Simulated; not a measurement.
# GaP with random displacements of 0.04 Å: spectral function in the small cell's zone

How much of the parent's band structure survives atomic motion in GaP with random displacements of 0.04 Å?

Calculated with an electronic-structure code; DFT, PBE, plane-wave PAW, default files, scalar-relativistic.

### 1. Set-up

The cell holds 16 atoms: 8 Ga and 8 P. Its edges and angles: a = 7.708 Å, b = 7.708 Å, c = 7.708 Å, α = 60.0°, β = 120.0°, γ = 120.0°. It derives from GaP. How the cell was made: thermal; rms displacement (Å): 0.04.

As a file:

```cif
data_structure
_symmetry_space_group_name_H-M 'P1'
_symmetry_Int_Tables_number 1
_cell_length_a 7.7082
_cell_length_b 7.7082
_cell_length_c 7.7082
_cell_angle_alpha 60.000
_cell_angle_beta 60.000
_cell_angle_gamma 60.000
_cell_volume 323.85
loop_
_atom_site_label
_atom_site_type_symbol
_atom_site_symmetry_multiplicity
_atom_site_Wyckoff_symbol
_atom_site_fract_x
_atom_site_fract_y
_atom_site_fract_z
_atom_site_occupancy
Ga1 Ga 1 a 0.49497 0.50163 0.99942 1
Ga2 Ga 1 a 0.00353 0.49825 0.00128 1
Ga3 Ga 1 a 0.99875 0.49891 0.49792 1
Ga4 Ga 1 a 0.50143 0.50550 0.49973 1
Ga5 Ga 1 a 0.00179 0.99415 0.00499 1
Ga6 Ga 1 a 0.49369 0.99897 0.00596 1
Ga7 Ga 1 a 0.49612 0.00121 0.50181 1
Ga8 Ga 1 a 0.99979 0.00255 0.49994 1
P1 P 1 a 0.62415 0.12759 0.62937 1
P2 P 1 a 0.12201 0.12690 0.62383 1
P3 P 1 a 0.12223 0.12230 0.12786 1
P4 P 1 a 0.62130 0.12741 0.12426 1
P5 P 1 a 0.12029 0.62508 0.62396 1
P6 P 1 a 0.62665 0.61865 0.62831 1
P7 P 1 a 0.61901 0.62253 0.13214 1
P8 P 1 a 0.12095 0.62919 0.12923 1
```

### 2. Effective bands

The supercell folds the bands of 8 small cells together. Projecting each state on the small cell's wave vectors undoes that and gives the initial-state part of what angle-resolved photoemission maps, without matrix elements.

File input.yaml:

```yaml
crystal:
  lattice:
    - [0.0, -5.4505, -5.4505]
    - [5.4505, 5.4505, 0.0]
    - [5.4505, 0.0, 5.4505]
  atoms:
    - { symbol: Ga, position: [0.501632934, 0.9960215661, 0.0005806148] }
    - { symbol: Ga, position: [0.4982515673, 0.503065047, 0.9987163982] }
    - { symbol: Ga, position: [0.4989055444, 0.9955803952, 0.5020780135] }
    - { symbol: Ga, position: [0.5054982917, 0.5066540251, 0.5002726233] }
    - { symbol: Ga, position: [0.9941504069, 0.0009297589, 0.9950100288] }
    - { symbol: Ga, position: [0.9989720662, 0.4986174417, 0.994043426] }
    - { symbol: Ga, position: [0.0012118606, 0.9991441582, 0.4981895201] }
    - { symbol: Ga, position: [0.0025547168, 0.5022874188, 0.5000572704] }
    - { symbol: P, position: [0.1275905415, 0.3811066753, 0.3706289784] }
    - { symbol: P, position: [0.1269006798, 0.8727452096, 0.3761670134] }
    - { symbol: P, position: [0.1223047665, 0.3723924326, 0.8721442429] }
    - { symbol: P, position: [0.1274146473, 0.8729745361, 0.8757359713] }
    - { symbol: P, position: [0.6250828217, 0.3693407421, 0.3760352489] }
    - { symbol: P, position: [0.6186524123, 0.8736110089, 0.3716886261] }
    - { symbol: P, position: [0.622525081, 0.3736781032, 0.8678570587] }
    - { symbol: P, position: [0.6291901298, 0.8793750005, 0.8707650644] }
kpoints:
  mp_grid: { grid: [4, 4, 4] }
scf:
  occupations: { method: fermi_dirac, width: 0.02 }
  n_extra_bands: 17
hamiltonian:
  xc: pbe
  pseudopotentials: { kind: paw }
output:
  forces: true
  stress: true
  dos:
    projected: true
    de: 0.05
    e_range: [-30, 12]
    method: { smearing: { sigma: 0.1, scheme: gaussian } }
  eigenstates:
    kpoints:
      - [0.0, 0.0, 0.0]
      - [0.1, 0.0, -0.1]
      - [0.2, 0.0, -0.2]
      - [0.3, 0.0, -0.3]
      - [0.4, 0.0, -0.4]
      - [0.5, 0.0, -0.5]
      # [... 32 more points ...]
      - [0.0, 0.25, 0.25]
      - [0.0, 0.125, 0.125]
    e_range: [-12.0, 8.0]
    unfold: { supercell_matrix: [[-2, 0, 0], [0, 0, 2], [0, 2, 0]] }
```

On the command line:

```sh
dft run input.yaml --threads 4 --pin off --max-ram 12288MiB --backend cpu --events-out ev --progress --plain --runs-dir out
```

Numbers of over 12 decimals in the logs are rounded to 6 here.

The program printed:

```text
scf.n_extra_bands = 17 over 72 filled bands (N_el = 144.0): the run solves 89 bands
Engine: dft, x86_64-unknown-linux-gnu
Pseudopotentials: kind: paw
Pseudopotential: Ga, paw, valence charge 13, recommended cutoff 420 eV (normal), Ga.paw
Pseudopotential: P, paw, valence charge 5, recommended cutoff 420 eV (normal), P.paw
Functional definition: PBE
  parameter kappa = 0.804
  parameter beta = 0.066725
  exchange = pbe_x(kappa = kappa, mu = beta*pi^2/3)
  correlation = pbe_c(beta = beta)
Crystal: 16 atoms, lattice volume = 323.846 Å³
Basis set: ecut = 420 eV, 6303 PW (Γ), exchange–correlation on 108×108×108 points (8 copies of the dense FFT grid, shifted against one another)
Bands: 89, of which v1, the nominal top of the filled ones, is band 72 counted from 1 (71 counted from 0)
Symmetry: 1 space group operations
Space group: P1 (ITA 1), of the structure as read, at distance tolerance 6.9e-5 Å
k-points: 36 of 64 (time reversal used)
Non-local potential: Ga, projectors of the file, l = 0: 2, l = 1: 2, l = 2: 3, l = 3: 1
Non-local potential: P, projectors of the file, l = 0: 2, l = 1: 2, l = 2: 2
PAW form: soft (Blöchl's): semilocal exchange-correlation on the pseudo side does not see the compensation charge
PAW one-centre angular grid: Ga, 590 points (default); XC on 64 Gauss nodes
PAW one-centre angular grid: P, 110 points (default); XC on 64 Gauss nodes
Initial density: superposition of atomic densities (neutral atoms: chi_scale 0, normalization atom), corrected by the library's trained network
Initial wavefunctions: pseudopotential atomic-orbital guess
Functional: x = pbe(κ = 0.804, μ = 0.219515), c = pbe(β = 0.066725)
SCF iter   1: F=—  HF=-36316.267104 eV  |F-HF|=—  |Δ(HF+E_count)|=         —  Δρ=1.40e-3  dr2=1.00e-2  ethr=1.77e-3  ⟨swp⟩=7.7  Hψ=13426  notcnv=0  defer=31
preconditioner: auto → Resta (q_TF=auto, 2.384 Å⁻¹)  ε∞=4.1  [insulator: Δε(μ)=1.488 eV  Ē_g=14.009 eV  σ=0.020 eV  W_gap=1.00  n_scr=64 (ndim 8)  ℏωp=24.8 eV  f_vac=0.013  D(μ)=0.00/eV (n_scr^D=0)  ε∞_Penn≈4.1]
SCF iter   2: F=—  HF=-36316.249301 eV  |F-HF|=—  |Δ(HF+E_count)|=   1.78e-2  Δρ=1.09e-3  dr2=3.38e-3  ethr=6.94e-6  ⟨swp⟩=3.0  Hψ=7167  notcnv=0  defer=341
SCF iter   3: F=—  HF=-36316.248809 eV  |F-HF|=—  |Δ(HF+E_count)|=   4.92e-4  Δρ=4.34e-4  dr2=9.75e-4  ethr=2.35e-6  ⟨swp⟩=2.0  Hψ=4698  notcnv=0  defer=341
SCF iter   4: F=—  HF=-36316.249100 eV  |F-HF|=—  |Δ(HF+E_count)|=   2.91e-4  Δρ=1.85e-4  dr2=1.75e-4  ethr=6.77e-7  ⟨swp⟩=2.0  Hψ=3657  notcnv=0  defer=341
SCF iter   5: F=—  HF=-36316.249215 eV  |F-HF|=—  |Δ(HF+E_count)|=   1.15e-4  Δρ=8.48e-5  dr2=1.82e-5  ethr=1.21e-7  ⟨swp⟩=2.0  Hψ=4013  notcnv=0  defer=341
SCF iter   6: F=—  HF=-36316.249201 eV  |F-HF|=—  |Δ(HF+E_count)|=   1.43e-5  Δρ=1.05e-5  dr2=4.18e-7  ethr=1.26e-8  ⟨swp⟩=2.0  Hψ=5450  notcnv=0  defer=341
SCF iter   7: F=—  HF=-36316.249201 eV  |F-HF|=—  |Δ(HF+E_count)|=   1.62e-7  Δρ=4.72e-6  dr2=4.49e-8  ethr=6.94e-11  ⟨swp⟩=13.1  Hψ=16225  notcnv=0
SCF iter   8: F=-36316.249201 eV  HF=-36316.249201 eV  |F-HF|=1.38e-8  |Δ(HF+E_count)|=   2.14e-8  Δρ=1.47e-6  dr2=4.92e-9  ethr=3.12e-11  ⟨swp⟩=4.0  Hψ=11098  notcnv=0
SCF 1 converged in 8 iterations: F = -36316.249201 eV  dr2 = 4.92e-9
  greatest PAW one-centre occupation: 0.994 electrons in one spin orbital (limit 2), on the Ga atom at site 1 (counted from 0), in its partial waves of l = 2
NSCF: frozen V_eff on 40 k-points
SCF converged after 8 iterations
Free energy (F): -36316.249201 eV
Harris-Foulkes:  -36316.249201 eV  (|F-HF|=1.38e-8)
Internal energy: -36316.249201 eV  (E = F + TS)
E sigma→0 (E₀):  -36316.249201 eV
Fermi energy:    7.880537 eV
--- Per-component energies (eV) ---
  E_band       = -466.262663
  E_kinetic    = 1490.681931
  E_local      = -17609.415263  (includes V_loc(G=0)·N_el)
  E_nonlocal   = 3670.631171
  E_hartree    = 8142.862095
  E_xc         = -1046.367628
  E_vxc        = -952.398015  (∫ρ·V_xc dr)
  E_paw        = -20466.731680  (= ΣΔE_a)
  E_vpaw       = -3351.487799  (= ΣTr[D̂ρ^β])
  E_aug_tail   = -0.000846  (compensation charges beyond the density's cutoff)
  E_ewald      = -10497.908981
  E_smearing   = -0.000000  (= −TS)
  E_closure    = -0.000000  (closes the sum)
  Σ components = -36316.249201   (vs F -36316.249201, Δ=0.00e0)
--- Forces (eV/Å), atoms counted from 1 ---
  atom   1  Ga     0.01489659     0.35522375    -0.12726009
  atom   2  Ga    -0.20256472    -0.40926411    -0.12854675
  atom   3  Ga    -0.04888849     0.26117830    -0.23256940
  atom   4  Ga    -0.74161170    -0.12838228     0.05127253
  atom   5  Ga     0.20326802    -0.77626728    -0.27598811
  atom   6  Ga     0.18034615     0.11881021     0.25130271
  atom   7  Ga     0.21618858     0.26104084     0.05896665
  atom   8  Ga    -0.41908269    -0.01161283     0.04885409
  atom   9  P     -0.22625539    -0.24657723     0.16261098
  atom  10  P     -0.10444675     0.43185535    -0.09174515
  atom  11  P      0.20078957    -0.08445324    -0.17545811
  atom  12  P     -0.06325450     0.30854688     0.02341485
  atom  13  P      0.25275618     0.33996483    -0.13387805
  atom  14  P      0.43704548    -0.30669086    -0.49232400
  atom  15  P      0.50873930    -0.09123667     0.42802812
  atom  16  P     -0.20792454    -0.02213593     0.63331951
  max |Σ_I F_I| component: 1.10e-6 eV/Å
--- Stress (GPa, compression-positive) ---
        2.610230      -0.144844      -0.119478
       -0.144844       2.606218      -0.307992
       -0.119478      -0.307992       2.625169
  P = ⅓ Tr σ = 2.6139 GPa (26.139 kbar)
--- Band table (eV; the first three rows and the last of 36) ---
  k-point 0: bands = [... 68 lower, 6.0916, 7.0642, 7.0920, 7.1307, 8.6298, 8.6918, 8.7185, 8.7240, ... 13 higher]
  k-point 1: bands = [... 68 lower, 6.0763, 6.1224, 6.8540, 6.8979, 8.8690, 8.8954, 9.0216, 9.0626, ... 13 higher]
  k-point 2: bands = [... 68 lower, 6.3673, 6.4108, 6.4605, 6.5101, 9.2080, 9.2635, 9.4411, 9.4609, ... 13 higher]
  k-point 35: bands = [... 68 lower, 6.3333, 6.3752, 6.4512, 6.5294, 9.1350, 9.2788, 9.3843, 9.4644, ... 13 higher]
```

Wall time 33 s (4 threads of Intel Xeon Gold 6455B (Sapphire Rapids), shared host); peak memory 1.7 GiB.

Reading the cycles: dr2 is the Hartree energy of the density residual (eV), the measure of convergence; HF is the Harris–Foulkes estimate of the energy, which meets the free energy F at convergence.

This step gave:

| Item | Value |
| --- | --- |
| free energy | -36316.2492 eV |
| Fermi energy | 7.881 eV |
| symmetry operations | 1 |
| pressure | 2.614 GPa |
| gap on the k-mesh | 1.499 eV |
| zero of energy | valence-band maximum |
| share of occupied states in no projected shell | 0.0026 of the occupied states in the window |

A(k,E), total over k along the path and E. Zero: valence-band maximum.

Values in eV⁻¹, 12 rows by 16 columns, each cell a mean:
```
0.49 0.71 0.63 0.23 0.41 0.36 0.76 0.76 0.73 0.41 0.52 0.06 0.28 0.19 0.18 0.57
0.46 0.13 0.77 1.44 1.01 0.40 0.04 0.03 0.16 0.51 0.35 0.76 0.54 0.02 0.01 1.05
1.18 0.05 0.03 0.05 0.03 0.02 0.02 0.06 0.72 1.49 0.21 0.06 0.04 0.01 0.01 0.03
1.17 1.21 0.07 0.03 0.03 0.03 0.32 0.79 1.17 0.82 1.42 1.42 0.88 0.04 0.01 0.03
0.05 0.70 1.45 0.64 0.43 0.68 0.51 0.54 0.47 0.18 0.23 0.11 0.65 0.63 0.04 0.21
0.02 0.36 0.24 0.94 1.14 0.24 0.41 0.56 0.08 0.02 0.32 0.02 0.05 0.82 1.41 1.36
0.01 0.06 0.39 0.03 0.07 0.66 0.40 0.40 0.01 0.01 0.27 0.15 0.01 0.17 0.18 0.04
0.00 0.01 0.32 0.22 0.05 0.08 0.59 0.15 0.01 0.00 0.03 0.37 0.05 0.08 0.07 0.04
0.01 0.01 0.02 0.61 0.77 0.70 0.20 0.01 0.01 0.01 0.01 0.26 0.73 0.74 0.75 0.78
0.00 0.00 0.01 0.03 0.04 0.03 0.02 0.00 0.00 0.00 0.00 0.01 0.02 0.02 0.03 0.04
0.00 0.00 0.02 0.51 0.80 0.64 0.15 0.01 0.00 0.00 0.00 0.02 0.04 0.34 0.75 0.75
0.01 0.01 0.40 0.28 0.08 0.12 0.64 0.19 0.01 0.01 0.01 0.51 0.77 0.47 0.06 0.07
```
Columns: k along the path (Å⁻¹) from 0 to 5.17 (not evenly spaced); rows upwards: E (eV) from -10.9 to 3.29.

Peaks of A(k,E) at the labelled points: for each region the eleven nearest the zero at most, each over 6 % of that point's highest, and the highest may be left out; weight and spread sum the levels within three half widths or 0.3 eV, so near peaks share levels. Peaks of the spectral function:

| point | weight on | E (eV) | A (1/eV) | weight near the peak | rms spread of levels (eV) |
| --- | --- | --- | --- | --- | --- |
| Γ | total | -0.03 | 10.54 | 2.947 | 0.027 |
| Γ | total | 1.81 | 3.405 | 1.008 | 0.081 |
| X | total | -9.53 | 2.852 | 0.987 | 0.051 |
| X | total | -6.87 | 2.796 | 1 | 0.12 |
| X | total | -6.63 | 1.406 | 1 | 0.12 |
| X | total | -2.73 | 6.836 | 1.988 | 0.034 |
| X | total | 1.69 | 3.657 | 1.994 | 0.13 |
| X | total | 1.83 | 3.413 | 1.622 | 0.102 |
| U | total | -9.59 | 3.827 | 0.974 | 0 |
| U | total | -6.61 | 3.568 | 0.99 | 0.055 |
| U | total | -3.97 | 3.934 | 0.987 | 0 |
| U | total | -2.31 | 3.829 | 0.978 | 0.032 |
| U | total | 2.11 | 3.873 | 0.972 | 0 |
| K | total | -9.59 | 3.85 | 0.966 | 0 |
| K | total | -6.61 | 3.7 | 0.99 | 0.041 |
| K | total | -3.99 | 3.88 | 0.976 | 0 |
| K | total | -2.31 | 3.804 | 0.971 | 0.032 |
| K | total | 2.13 | 3.874 | 0.972 | 0 |
| L | total | -10.53 | 2.475 | 0.99 | 0.074 |
| L | total | -10.41 | 2.269 | 0.99 | 0.074 |
| L | total | -6.73 | 2.596 | 0.998 | 0.072 |
| L | total | -6.65 | 2.407 | 0.998 | 0.072 |
| L | total | -1.21 | 4.447 | 1.984 | 0.086 |
| L | total | -1.13 | 4.412 | 1.984 | 0.086 |
| L | total | 1.61 | 2.937 | 1.001 | 0.074 |
| W | total | -9.47 | 3.306 | 0.987 | 0.035 |
| W | total | -6.61 | 3.07 | 0.989 | 0.043 |
| W | total | -3.63 | 4.194 | 1.991 | 0.115 |
| W | total | -3.49 | 3.907 | 1.991 | 0.115 |

Edge weights, by row:

| state (among the solved points) | E (eV) | k1 | k2 | k3 | weight |
| --- | --- | --- | --- | --- | --- |
| valence top | 0 | 0 | 0 | 0 | 0.981 |
| conduction bottom | 1.499 | 0.5 | 0.5 | 0 | 0.372 |
| conduction bottom | 1.499 | 0 | 0.5 | 0.5 | 0.309 |
| conduction bottom | 1.499 | 0.5 | 0 | 0.5 | 0.101 |
| conduction bottom | 1.499 | 0.5 | 0.5 | 0.5 | 0.096 |

The DOS has structure finer than the step of the table below, so its rows give means over 1 eV, whole bins alone (the curve runs from -16.6 to 4.12 eV). Peaks (eV: height): total -14.5: 252; P 3p -3.2: 10.6, -2.5: 9.73, -2.1: 9.64, -1.2: 10.3; Ga 4p -3.2: 5.69, -2.5: 4.67, -2.1: 4.14, 2.7: 4.67; P 3s -11.4: 2.64, -10.5: 5.82, -10.1: 5.31, -9.7: 6.64; Ga 4s -6.5: 6.94, -5.8: 3.32, 2.9: 3.52, 3.4: 3.26.

Table of DOS by E, zero at the valence-band maximum; means over each step; values in states/eV/cell:

| E (eV) | total | P 3p | Ga 4p | P 3s | Ga 4s | Ga 3d |
| --- | --- | --- | --- | --- | --- | --- |
| -16 | 0 | 0 | 0 | 0 | 0 | 0 |
| -15 | 49.7 | 0.219 | 0.103 | 0.436 | 0.0265 | 48.9 |
| -14 | 30.3 | 0.107 | 0.0149 | 0.0365 | 0.00330 | 30.1 |
| -13 | 0.0354 | 2.7e-4 | 0.00134 | 0.0177 | 0.0156 | 0 |
| -12 | 2.00 | 0.0716 | 0.352 | 0.893 | 0.633 | 0.0352 |
| -11 | 5.23 | 0.235 | 1.26 | 2.46 | 1.08 | 0.162 |
| -10 | 8.32 | 0.220 | 2.23 | 4.68 | 0.844 | 0.313 |
| -9 | 0.417 | 0.00154 | 0.126 | 0.266 | 0.00534 | 0.0166 |
| -8 | 0 | 0 | 0 | 0 | 0 | 0 |
| -7 | 2.72 | 1.21 | 0.196 | 0.0800 | 1.20 | 0.00801 |
| -6 | 7.99 | 3.50 | 0.847 | 0.597 | 2.95 | 0.0385 |
| -5 | 2.60 | 1.18 | 0.315 | 0.376 | 0.687 | 0.0236 |
| -4 | 4.83 | 2.72 | 1.47 | 0.230 | 0.352 | 0.0309 |
| -3 | 10.3 | 6.23 | 3.14 | 0.303 | 0.475 | 0.0595 |
| -2 | 11.6 | 7.68 | 3.24 | 0.193 | 0.312 | 0.0798 |
| -1 | 7.02 | 5.17 | 1.63 | 0.0401 | 0.0671 | 0.0636 |
| 0 | 1.01 | 0.837 | 0.147 | 3.2e-4 | 8.0e-5 | 0.0122 |
| 1 | 0.0814 | 0.00940 | 0.0310 | 0.0167 | 0.0168 | 2.6e-4 |
| 2 | 4.43 | 0.836 | 1.40 | 0.692 | 0.993 | 0.0118 |
| 3 | 12.4 | 3.42 | 3.29 | 1.41 | 2.75 | 0.0304 |

Simulated valence spectra by photon energy, shown to 13 eV, since a deeper line would dwarf them at some energies; the 100 % can be that line's tail at the edge; this run's widths, added to any smearing of the DOS itself: Gaussian 0.3 eV, Lorentzian 0.05 eV plus 0.08 an eV of depth. Table of intensity by binding energy, zero at the valence-band maximum; values in % of the maximum within 13 eV:

| binding energy (eV) | 21.2 eV | 150 eV | 900 eV | 1486.7 eV | 9251.7 eV |
| --- | --- | --- | --- | --- | --- |
| -1.0 | 1.29 | 1.49 | 1.55 | 1.75 | 0.916 |
| -0.5 | 1.99 | 1.73 | 1.80 | 2.06 | 1.11 |
| 0.0 | 9.86 | 3.81 | 3.57 | 4.18 | 1.84 |
| 0.5 | 28.8 | 8.36 | 7.64 | 9.22 | 3.71 |
| 1.0 | 61.7 | 15.7 | 15.0 | 19.0 | 9.71 |
| 1.5 | 86.7 | 21.4 | 21.5 | 28.5 | 18.6 |
| 2.0 | 95.8 | 22.6 | 23.5 | 31.8 | 21.8 |
| 2.5 | 96.9 | 22.4 | 24.0 | 32.8 | 23.5 |
| 3.0 | 79.0 | 19.2 | 22.0 | 31.4 | 28.6 |
| 3.5 | 63.2 | 16.3 | 19.3 | 28.0 | 28.2 |
| 4.0 | 41.3 | 11.9 | 14.4 | 20.8 | 22.2 |
| 4.5 | 20.6 | 9.13 | 12.4 | 19.2 | 28.9 |
| 5.0 | 18.4 | 9.43 | 13.3 | 21.2 | 35.3 |
| 5.5 | 22.8 | 11.4 | 16.8 | 27.5 | 49.9 |
| 6.0 | 32.5 | 15.2 | 23.4 | 39.8 | 79.1 |
| 6.5 | 35.9 | 17.0 | 26.4 | 45.5 | 95.5 |
| 7.0 | 13.6 | 9.87 | 13.6 | 21.1 | 37.3 |
| 7.5 | 5.34 | 7.78 | 9.53 | 12.7 | 15.2 |
| 8.0 | 3.74 | 8.30 | 9.90 | 12.6 | 11.8 |
| 8.5 | 4.04 | 9.91 | 12.2 | 15.7 | 14.2 |
| 9.0 | 6.80 | 13.4 | 18.0 | 24.9 | 25.0 |
| 9.5 | 15.3 | 21.1 | 32.3 | 48.8 | 56.6 |
| 10.0 | 21.1 | 27.8 | 44.0 | 67.8 | 83.2 |
| 10.5 | 19.0 | 30.3 | 45.7 | 68.6 | 83.6 |
| 11.0 | 12.0 | 31.8 | 43.4 | 60.8 | 67.2 |
| 11.5 | - | 36.3 | 44.6 | 57.1 | 52.1 |
| 12.0 | - | 46.1 | 51.3 | 59.4 | 38.8 |
| 12.5 | - | 65.3 | 67.6 | 71.1 | 26.1 |

Maxima picked by a test of local sharpness, so broad peaks and shoulders can be missing; peaks within 0.45 eV of a curve's cut are left out. Valence peaks, by row:

| photon energy (eV) | binding energy (eV) | height (% of the maximum within 13 eV) | main shell | its share (%) |
| --- | --- | --- | --- | --- |
| 21.2 | 10.05 | 21.17 | Ga 4p | 62.07 |
| 21.2 | 6.35 | 38.43 | P 3p | 77.97 |
| 21.2 | 3.15 | 85.15 | P 3p | 66.11 |
| 21.2 | 2.35 | 100 | P 3p | 68.61 |
| 21.2 | 1.3 | 89.1 | P 3p | 74.51 |
| 150 | 14.55 | 708.8 | Ga 3d | 99.8 |
| 150 | 6.35 | 17.63 | P 3p | 44.68 |
| 150 | 3.2 | 20.71 | P 3p | 71.06 |
| 150 | 2.25 | 23.33 | P 3p | 77.62 |
| 150 | 1.3 | 21.85 | P 3p | 79.81 |
| 900 | 14.55 | 695.5 | Ga 3d | 99.59 |
| 900 | 10.4 | 45.94 | P 3s | 43.68 |
| 900 | 6.35 | 27.58 | Ga 4s | 46.55 |
| 900 | 3.2 | 24.21 | P 3p | 42.46 |
| 900 | 2.3 | 24.8 | P 3p | 50.92 |
| 1487 | 14.55 | 675 | Ga 3d | 99.23 |
| 1487 | 10.3 | 69.96 | P 3s | 55.4 |
| 1487 | 6.35 | 47.67 | Ga 4s | 59.99 |
| 1487 | 3.2 | 35.01 | P 3p | 32.43 |
| 1487 | 2.3 | 33.98 | P 3p | 41.06 |
| 9252 | 14.55 | 64.37 | Ga 3d | 87.96 |
| 9252 | 10.25 | 86.31 | P 3s | 65.93 |
| 9252 | 6.4 | 100 | Ga 4s | 88.42 |
| 9252 | 3.25 | 34.23 | Ga 4s | 54.6 |
| 9252 | 2.25 | 24.83 | Ga 4s | 45.41 |
| 9252 | 1.7 | 21.61 | Ga 4s | 42.63 |

Shapes are the site's partial DOS without matrix elements, which overweights lines from ligand s bands. Table of intensity by emission energy less the core level's binding energy, zero at the valence-band maximum; read off at these points; values in % of the unpolarised maximum:

| emission energy less the core level's binding energy (eV) | Ga K-beta valence | Ga L3-N1 | P K-beta | P L2,3 |
| --- | --- | --- | --- | --- |
| -16.0 | 4.53 | 2.54 | 0.991 | 3.14 |
| -15.0 | 6.49 | 3.98 | 2.02 | 8.31 |
| -14.0 | 9.18 | 6.50 | 2.11 | 8.36 |
| -13.0 | 14.4 | 13.5 | 1.64 | 11.9 |
| -12.0 | 24.6 | 28.3 | 2.33 | 33.5 |
| -11.0 | 37.6 | 39.9 | 3.56 | 71.0 |
| -10.7 | 40.5 | 40.7 | 3.82 | 84.8 |
| -10.3 | 42.4 | 38.7 | 3.96 | 98.3 |
| -10.2 | 42.4 | 37.6 | 3.95 | 99.6 |
| -10.0 | 41.9 | 34.8 | 3.89 | 98.6 |
| -9.0 | 31.3 | 20.7 | 3.73 | 36.2 |
| -8.0 | 23.1 | 24.3 | 6.61 | 9.29 |
| -7.0 | 25.9 | 67.6 | 22.2 | 8.50 |
| -6.3 | 31.2 | 99.7 | 36.6 | 15.4 |
| -6.0 | 33.3 | 95.7 | 36.5 | 17.0 |
| -5.0 | 42.8 | 54.3 | 29.1 | 14.1 |
| -4.0 | 68.1 | 33.0 | 48.2 | 10.1 |
| -3.0 | 95.3 | 26.5 | 83.5 | 10.1 |
| -2.5 | 99.9 | 22.1 | 95.3 | 7.47 |
| -2.0 | 96.3 | 18.2 | 99.9 | 6.73 |
| -1.0 | 67.3 | 9.12 | 72.7 | 2.64 |
| 0.0 | 33.7 | 3.73 | 23.8 | 0.648 |
| 1.0 | 16.4 | 2.26 | 5.90 | 0.454 |

Shapes are the site's partial DOS without matrix elements, which overweights lines from ligand s bands. Emission peaks, by row:

| line | energy (eV) | height (%) |
| --- | --- | --- |
| Ga K-beta valence | -10.25 | 42.46 |
| Ga K-beta valence | -2.45 | 100 |
| Ga L3-N1 | -10.7 | 40.73 |
| Ga L3-N1 | -6.25 | 100 |
| P K-beta | -6.15 | 37.07 |
| P K-beta | -2.05 | 100 |
| P L2,3 | -14.55 | 9.643 |
| P L2,3 | -10.15 | 100 |
| P L2,3 | -5.9 | 17.13 |
| P L2,3 | -3.35 | 11.07 |

Recipe: projected DOS times atomic cross section and asymmetry factor (linear light, 0° from the polarisation), occupied states only, Fermi edge at 77 K, a Lorentzian width of 0.05 eV growing by 0.08 eV per eV of binding energy, and a resolution of 0.3 eV. Curves are cut 10 eV under the photon energy, above any shell that the free atom's threshold puts out of reach, or at the lower edge of the window: 11.2 eV at 21.2 eV, 16.6 eV at 150 eV, 16.6 eV at 900 eV, 16.6 eV at 1486.7 eV and 16.6 eV at 9251.7 eV. Matrix elements of the solid and inelastic losses aren't modelled, nor non-dipole terms, which matter above 3 keV.

Share of each shell in the spectrum's area (%), by photon energy:

| shell | 21.2 eV | 150 eV | 900 eV | 1486.7 eV | 9251.7 eV |
| --- | --- | --- | --- | --- | --- |
| Ga 4s | 0.4 | 0.7 | 2.4 | 5.1 | 42.9 |
| Ga 4p | 31.0 | 0.3 | 1.7 | 2.8 | 5.0 |
| Ga 3d | 0.0 | 92.4 | 88.2 | 80.7 | 18.6 |
| P 3s | 4.1 | 2.0 | 4.6 | 8.1 | 32.0 |
| P 3p | 64.5 | 4.6 | 3.2 | 3.3 | 1.6 |

Cross sections used, in Mb an electron:

| shell | 21.2 eV | 150 eV | 900 eV | 1486.7 eV | 9251.7 eV |
| --- | --- | --- | --- | --- | --- |
| Ga 4s | 0.0091 | 0.022 | 0.0014 | 5.8e-4 | 1.2e-5 |
| Ga 4p | 0.35 | 0.0076 | 6.4e-4 | 2.1e-4 | 1.3e-6 |
| Ga 3d | - | 0.57 | 0.0079 | 0.0015 | 1.2e-6 |
| P 3s | 0.075 | 0.054 | 0.0022 | 7.5e-4 | 7.2e-6 |
| P 3p | 0.40 | 0.052 | 7.2e-4 | 1.6e-4 | 2.9e-7 |

(Part 1 of 3 ends here.)

[Logs are printed without paths, hosts, clocks, repeated set-up lines and the standing remarks that a program may print on its own settings, such as how far it seeks lower states.]

[Hosts, paths, dates, database ids (printed as entryN), source tags and the programs' standing remarks are cut or masked in the printed files.]

[Maps of the electrostatic potential energy from the program leave out the sawtooth potential of an applied field or a dipole correction, so their vacuum need not be flat; work functions include it.]
